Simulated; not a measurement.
## Formation energy and levels of the substitutional impurity Pt_B in BP (F-43m)

Aim: at which Fermi levels does Pt_B in BP (F-43m) change its charge? The model is a cell of 54 host atoms with 1 B taken out and 1 Pt put in.

Main program and level: unnamed code; place-levels on r2SCAN runs: charge-transition levels and formation energies with image-charge correction and potential alignment at the atomic sites; PAW set soft_1.

**1. Set-up**

The cell holds 54 atoms: 26 B, 27 P and 1 Pt. Cell: a = 9.623 Å, b = 9.623 Å, c = 9.623 Å, α = 60.0°, β = 60.0°, γ = 60.0°. It derives from BP (space group F-43m). Nearest the centre at fractional (0.667, 0.333, 0.667): Pt47 at 0.00 Å, P22 at 1.96 Å, P40 at 1.96 Å, P24 at 1.96 Å, P28 at 1.96 Å, B41 at 3.21 Å, B35 at 3.21 Å, B29 at 3.21 Å.

Screening for the image-charge correction: ε∞ = 9.31, ε0 = 9.42, computed on the host (DFPT, PBEsol, on the r2SCAN cell), and a cell off the functional's own equilibrium shifts the ionic part.

The cell's shortest repeat is 9.6 Å.

**2. What was run first**

A transition level is the Fermi level at which two charge states cost the same, so each charge needs its own total energy, at its own relaxed structure.

Each atom starts 0.05 Å or so off its site in a random direction: a symmetric start keeps its symmetry, and would miss off-centre moves and Jahn–Teller distortions. Forces are taken on a 2×2×2 shifted mesh. The cell holds 1 electron more than the neutral one, with a uniform background that keeps it neutral on the whole.

The sampling was tested on the host first: at the k-points planned (1x1x1 shifted 0.25 0.25 0.25) its energy lies 0.152 eV an atom from the dense-mesh value, so the final energies take a denser sampling.

One state's input; the others differ in charge, spin, start and seed, and in occupations where the table says so.

File qm1.relax/input.yaml:

```yaml
crystal:
  lattice:
    - [0.0, 6.80455623, 6.80455623]
    - [6.80455623, 0.0, 6.80455623]
    - [6.80455623, 6.80455623, 0.0]
  atoms:
    - { symbol: B, position: [0.0, 0.0, 0.0] }
    - { symbol: P, position: [0.25, 0.25, 0.25] }
[... 2 atom lines left out ...]
    - { symbol: B, position: [0.0, 0.0, 0.66666667] }
    - { symbol: P, position: [0.25, 0.25, 0.91666667] }
[... 2 atom lines left out ...]
    - { symbol: B, position: [0.0, 0.33333333, 0.33333333] }
    - { symbol: P, position: [0.25, 0.58333333, 0.58333333] }
    - { symbol: B, position: [0.0, 0.33333333, 0.66666667] }
[... 10 atom lines left out ...]
    - { symbol: P, position: [0.58333333, 0.25, 0.58333333] }
[... 1 atom line left out ...]
    - { symbol: P, position: [0.58333333, 0.25, 0.91666667] }
    - { symbol: B, position: [0.33333333, 0.33333333, 0.0] }
    - { symbol: P, position: [0.58333333, 0.58333333, 0.25] }
[... 1 atom line left out ...]
    - { symbol: P, position: [0.58333333, 0.58333333, 0.58333333] }
    - { symbol: B, position: [0.33333333, 0.33333333, 0.66666667] }
[... 5 atom lines left out ...]
    - { symbol: B, position: [0.33333333, 0.66666667, 0.66666667] }
[... 1 atom line left out ...]
    - { symbol: B, position: [0.66666667, 0.0, 0.0] }
[... 2 atom lines left out ...]
    - { symbol: P, position: [0.91666667, 0.25, 0.58333333] }
    - { symbol: B, position: [0.66666667, 0.0, 0.66666667] }
[... 1 atom line left out ...]
    - { symbol: B, position: [0.66666667, 0.33333333, 0.0] }
[... 1 atom line left out ...]
    - { symbol: B, position: [0.66666667, 0.33333333, 0.33333333] }
[... 1 atom line left out ...]
    - { symbol: Pt, position: [0.66666667, 0.33333333, 0.66666667] }
[... 3 atom lines left out ...]
    - { symbol: B, position: [0.66666667, 0.66666667, 0.33333333] }
[... 1 atom line left out ...]
    - { symbol: B, position: [0.66666667, 0.66666667, 0.66666667] }
    - { symbol: P, position: [0.91666667, 0.91666667, 0.91666667] }
  host:
    repeats: [3, 3, 3]
    atoms:
      - { symbol: B, position: [0.0, 0.0, 0.0] }
      - { symbol: P, position: [0.75, 0.75, 0.75] }
total_charge: -1
basis:
  ecutwfc: 500
  xc_grid: 2
hamiltonian:
  xc: r2scan
  pseudopotentials: { kind: paw, paw: { folder: soft_1 } }
kpoints:
  mp_grid: { grid: [2, 2, 2], shift: [0.5, 0.5, 0.5] }
scf:
  occupations: { method: fixed }
  max_iter: 80
output:
  forces: true
  charged_corrections:
    epsilon: 9.31
    static_epsilon: 9.42
    defect_position: [0.666667, 0.333333, 0.666667]
relax:
  f_tol: 0.02
  max_steps: 80
  random_displacement: { amplitude: 0.05, seed: 3085 }
checkpoint:
  write: "../qm1.relax.run"
  compress: false
  write_wavefunctions: true
  write_every: 100000
```

Run with:

```console
$ dft run input.yaml --threads 4 --pin off --max-ram 7536MiB --backend cpu --events-out ev --progress --plain --runs-dir out
```

The run of this state that the levels use, under r2SCAN:

File qm1.point/input.yaml:

```yaml
crystal:
  checkpoint: "../qm1.relax.run"
  host: checkpoint
total_charge: -1
basis:
  ecutwfc: 500
  xc_grid: 2
hamiltonian:
  xc: r2scan
  pseudopotentials: { kind: paw, paw: { folder: soft_1 } }
kpoints:
  mp_grid: { grid: [2, 2, 2], shift: [0.5, 0.5, 0.5] }
scf:
  occupations: { method: fixed }
  max_iter: 80
output:
  forces: true
  eigenvalues: true
  charged_corrections:
    epsilon: 9.31
    static_epsilon: 9.42
    defect_position: [0.666667, 0.333333, 0.666667]
  eigenstates: { localisation: true }
  populations: true
  band_densities: [{ bands: [v1, v1] }, { bands: [c1, c1] }]
  write_density: true
  write_potential: true
  volumetric_format: npy
checkpoint:
  read: "../qm1.relax.run"
  write: "../qm1.point.run"
  compress: false
  write_wavefunctions: false
  write_every: 100000
```

Relaxations under r2SCAN at a 2×2×2 shifted mesh; times on 4 threads of Arm Neoverse V2, shared host:

```csv
charge,moment (μB),occupations,outcome,steps,largest displacement against the far atoms (Å),time
−1,0,fixed,converged,10,0.35,3.9 min
0,1,fixed,converged,8,0.27,7.2 min
+1,0,fixed,converged,5,0.27,2.2 min
−1,2,fixed,converged,6,0.24,5.4 min
+1,2,fixed,converged,8,0.31,6.6 min
```

Single points under r2SCAN at a 2×2×2 shifted mesh; times on 4 threads of Arm Neoverse V2, shared host:

```csv
charge,moment (μB),occupations,outcome,time
−1,0,fixed,converged,23 s
0,1,fixed,converged,47 s
+1,0,fixed,converged,22 s
−1,2,fixed,converged,49 s
+1,2,fixed,converged,55 s
```

Distances (Å) from Pt47 to the nearest atoms after relaxation with r2SCAN:

```csv
charge,moment (μB),1.,2.,3.,4.,5.,6.
−1,0,P 2.19,P 2.19,P 2.20,P 2.20,B 3.15,B 3.15
−1,2,P 2.19,P 2.19,P 2.19,P 2.20,B 3.21,B 3.22
0,1,P 2.20,P 2.20,P 2.20,P 2.21,B 3.21,B 3.21
+1,0,P 2.21,P 2.21,P 2.21,P 2.23,B 3.20,B 3.20
+1,2,P 2.21,P 2.22,P 2.22,P 2.22,B 3.20,B 3.20
```

**3. Levels against the band edges, r2SCAN**

A charged cell interacts with its images and the background, and its potential has another zero than the host's. place-levels removes the first by a point-charge model, screened by the static dielectric constant since the ions have relaxed around the charge, and the second by comparing potentials at atoms far from the defect.

The host is a run of the defect-free crystal in the same cutoffs, grids and k-points, so that basis and sampling errors cancel in part in the differences. The host is run in a cell of 2 atoms on a matching mesh. Its band edges are searched through the zone by a band path, so the gap is smaller than, or equal to, that on the mesh. Chemical potentials are energies per atom of B (alpha-rhombohedral (B12)) and Pt (fcc), run with the same functional and cutoff.

File levels.point.yaml:

```yaml
host:
  run: host.point.run
states: [qm1.point.run, q0_M1.point.run, qp1.point.run, qm1_M2.point.run, qp1_M2.point.run]
geometry_from:
  qm1.point.run: qm1.relax.run
  q0_M1.point.run: q0_M1.relax.run
  qp1.point.run: qp1.relax.run
  qm1_M2.point.run: qm1_M2.relax.run
  qp1_M2.point.run: qp1_M2.relax.run
  host.point.run: host.relax.run
chemical_potentials:
  B:
    energy: -156.554104
    dataset: <sha256 of the dataset>
  Pt:
    energy: -12538.255568
    dataset: "<sha256 of the dataset>"
epsilon: 9.31
static_epsilon: 9.42
vertical:
  - { from: qm1.point.run, to: qm1.point_neutral.run }
  - { from: qp1.point.run, to: qp1.point_neutral.run }
  - { from: qm1_M2.point.run, to: qm1_M2.point_neutral.run }
  - { from: qp1_M2.point.run, to: qp1_M2.point_neutral.run }
```

Run with:

```console
$ dft place-levels levels.point.yaml -- --threads 4 --pin off --max-ram 7536MiB
```

Numbers of over 12 decimals in the logs are rounded to 6 here.

The program printed:

```text
[... repeated set-up lines and file paths are left out, and long positions are rounded to six places ...]
(+1/0) 0.742 eV above the valence edge, 0.665 eV under the conduction edge
(0/-1) 1.388 eV above the valence edge, 0.019 eV under the conduction edge
formation energy of charge +1: +2.813 eV with the Fermi level at the valence edge
formation energy of charge 0: +3.556 eV with the Fermi level at the valence edge
formation energy of charge -1: +4.944 eV with the Fermi level at the valence edge
vertical -1 to 0: no energy, since no alignment is typed
  the change from vertical[0].from (qm1.point.run) to vertical[0].to (qm1.point_neutral.run): by its potential at epsilon 9.31 it stands at 0.624 0.300 0.623, with an rms radius of about 2.0 Å (1.0 1.4 1.0 Å across the planes of the cell's vectors); [...]
vertical +1 to 0: no energy, since no alignment is typed
  the change from vertical[1].from (qp1.point.run) to vertical[1].to (qp1.point_neutral.run): by its potential at epsilon 9.31 it stands at 0.625 0.293 0.628, with an rms radius of about 2.0 Å (1.0 1.1 1.3 Å across the planes of the cell's vectors); [...]
vertical -1 to 0: no energy, since no alignment is typed
  the change from vertical[2].from (qm1_M2.point.run) to vertical[2].to (qm1_M2.point_neutral.run): by its potential at epsilon 9.31 it stands at 0.627 0.294 0.627, with an rms radius of about 2.6 Å (1.7 1.4 1.4 Å across the planes of the cell's vectors); [...]
vertical +1 to 0: no energy, since no alignment is typed
  the change from vertical[3].from (qp1_M2.point.run) to vertical[3].to (qp1_M2.point_neutral.run): by its potential at epsilon 9.31 it stands at 0.623 0.288 0.620, with an rms radius of about 2.1 Å (1.2 1.2 1.2 Å across the planes of the cell's vectors); [...]
  edges by r2scan, gap 1.407 eV; the host is sampled to repeats of 19.25 Å
  the defect's cells are sampled to repeats of 19.25 Å, like sampling
  charge +1: -37138.7080 eV with its correction of +0.641 eV, at epsilon 9.42, aligned at sites: +0.3835 eV, mean over 19 atomic sites at or beyond 4.81 Å from the defect at [0.6667, 0.3333, 0.6667], with +0.000000 for the charge's moments and without [...]
  charge 0: +0.000 eV for its dipole among its images, +0.000 omitted
  charge -1: -37118.1189 eV with its correction of -0.233 eV, at epsilon 9.42, aligned at sites: +0.4909 eV, mean over 19 atomic sites at or beyond 4.81 Å from the defect at [0.6667, 0.3333, 0.6667], with +0.000000 for the charge's moments and without [...]
  charge +1: states[4] (qp1_M2.point.run) stands 0.467 eV higher, with a moment of 2.00 μB against 0.00
  charge -1: states[3] (qm1_M2.point.run) stands 0.021 eV higher, with a moment of 2.00 μB against 0.00
  of states[2] (qp1.point.run): its alignment with the host at atomic sites is doubtful: the mean over the far sites moves by -0.0977 eV from their farther parts to their nearer, more than 0.05 eV. [...]
  of states[1] (q0_M1.point.run): band_overlap_at_count; stability_check_not_made; of the run under geometry_from: band_overlap_at_count
  of states[0] (qm1.point.run): it parts from the run at its places by a charge that spreads by about 1.4 Å along one vector (1.4 Å or more is wide), by its potential at epsilon 9.31, taken for that of held ions (one typed too small widens it), where the cell [...]
  of states[4] (qp1_M2.point.run): its alignment with the host at atomic sites is doubtful: the mean over the far sites moves by -0.0868 eV from their farther parts to their nearer, more than 0.05 eV. [...]
  of states[3] (qm1_M2.point.run): it parts from the run at its places by a charge that spreads by about 1.7 Å along one vector (1.4 Å or more is wide), by its potential at epsilon 9.31, taken for that of held ions (one typed too small widens it), where the [...]
  of vertical[0].from (qm1.point.run): band_overlap_at_count; of the run under geometry_from: band_overlap_at_count; [...]
  of vertical[0].to (qm1.point_neutral.run): band_overlap_at_count; stability_check_not_made
  of vertical[1].to (qp1.point_neutral.run): band_overlap_at_count; stability_check_not_made
  of vertical[2].from (qm1_M2.point.run): stability_check_not_made; [...]
  of vertical[2].to (qm1_M2.point_neutral.run): it set out from the moments of a save, which an earlier run chose (saved_moments_taken); band_overlap_at_count; stability_check_not_made
  of vertical[3].from (qp1_M2.point.run): its moments are held at its close (magnetization.spin_locking), by a field of 0.140 eV a Bohr magneton, and its energy and levels are of the state that this holds: a run that lets them go can end lower; [...]
  of vertical[3].to (qp1_M2.point_neutral.run): it set out from the moments of a save, which an earlier run chose (saved_moments_taken); band_overlap_at_count; stability_check_not_made
```

Elapsed: 0.5 s, on 4 threads of Arm Neoverse V2, shared host.

Under r2SCAN the gap is 1.41 eV, (+1/0) 0.74, (0/−1) 1.39 eV.

Levels between the charges placed, in eV above the valence top:

```csv
,gap (eV),(+1/0),(0/−1)
r2SCAN,1.41,0.74,1.39
```

Corrections by state:

```csv
charge,moment (μB),image terms and alignment (eV),band filling (eV),ε used,"over the lowest of its charge, as the program ranks them, band filling apart (eV)"
+1,0.0,0.641,-,9.42,0.000
0,1.0,0.000,-,-,0.000
−1,0.0,-0.233,-,9.42,0.000
+1,2.0,0.649,-,9.42,0.467
−1,2.0,-0.230,-,9.42,0.021
```

The charged structures listed were also run neutral, and place-levels reads from each pair, by the potential or the spins, how wide the charge is by which they differ; that can be the carrier of either run.

```csv
charge,rms radius (Å),spread where it is widest against the cell (Å),wide from (Å),reading
+1,2.0,1.26,1.36,narrow
−1,2.0,1.37,1.36,wide
```

The neutral runs of these pairs need not share the spin of the lowest neutral state, and very wide values only mean spread over the cell.

From the program's caveats on the states, each cut to its opening words:

- charge +1: its alignment with the host at atomic sites is doubtful: the mean over the far sites moves by -0.0977 eV from their farther parts to their nearer, more than [...]
- charge 0 (1 μB), −1, +1 (2 μB): filled levels lie above empty ones at the fixed electron count
- charge 0 (1 μB), +1 (2 μB), −1 (2 μB): flagged: stability check not made
- charge −1: it parts from the run at its places by a charge that spreads by about 1.4 Å along one vector (1.4 Å or more is wide), by its potential at epsilon 9.31, taken [...]
- charge −1: its alignment with the host at atomic sites is doubtful: the mean over the far sites moves by +0.1436 eV from their farther parts to their nearer, more than [...]
- charge +1 (2 μB): its alignment with the host at atomic sites is doubtful: the mean over the far sites moves by -0.0868 eV from their farther parts to their nearer, more than [...]
- charge +1 (2 μB): its moments are held at its close (magnetization.spin_locking), by a field of 0.140 eV a Bohr magneton, and its energy and levels are of the state that this [...]
- charge −1 (2 μB): it parts from the run at its places by a charge that spreads by about 1.7 Å along one vector (1.4 Å or more is wide), by its potential at epsilon 9.31, taken [...]
- charge −1 (2 μB): its alignment with the host at atomic sites is doubtful: the mean over the far sites moves by +0.1600 eV from their farther parts to their nearer, more than [...]

The host's formation energy from the elements is -0.484 eV per atom; it sets how far the chemical potentials can move.

(Part 1 of 2 ends here.)

[Logs are printed without paths, hosts, clocks, repeated set-up lines and the standing remarks that a program may print on its own settings, such as how far it seeks lower states.]

[Hosts, paths, dates, database ids (printed as entryN), source tags and the programs' standing remarks are cut or masked in the printed files.]

[Where a table of states has a column of steps, it counts the stored structures, which are thinned; the runs took as many ionic steps or more.]

[A defect's name tells the site on which it was built; relaxed atoms can leave that site.]

[For some hosts the program warned that the k-mesh of the response run may be too coarse for force constants and the static dielectric constant; such warnings are not shown here.]
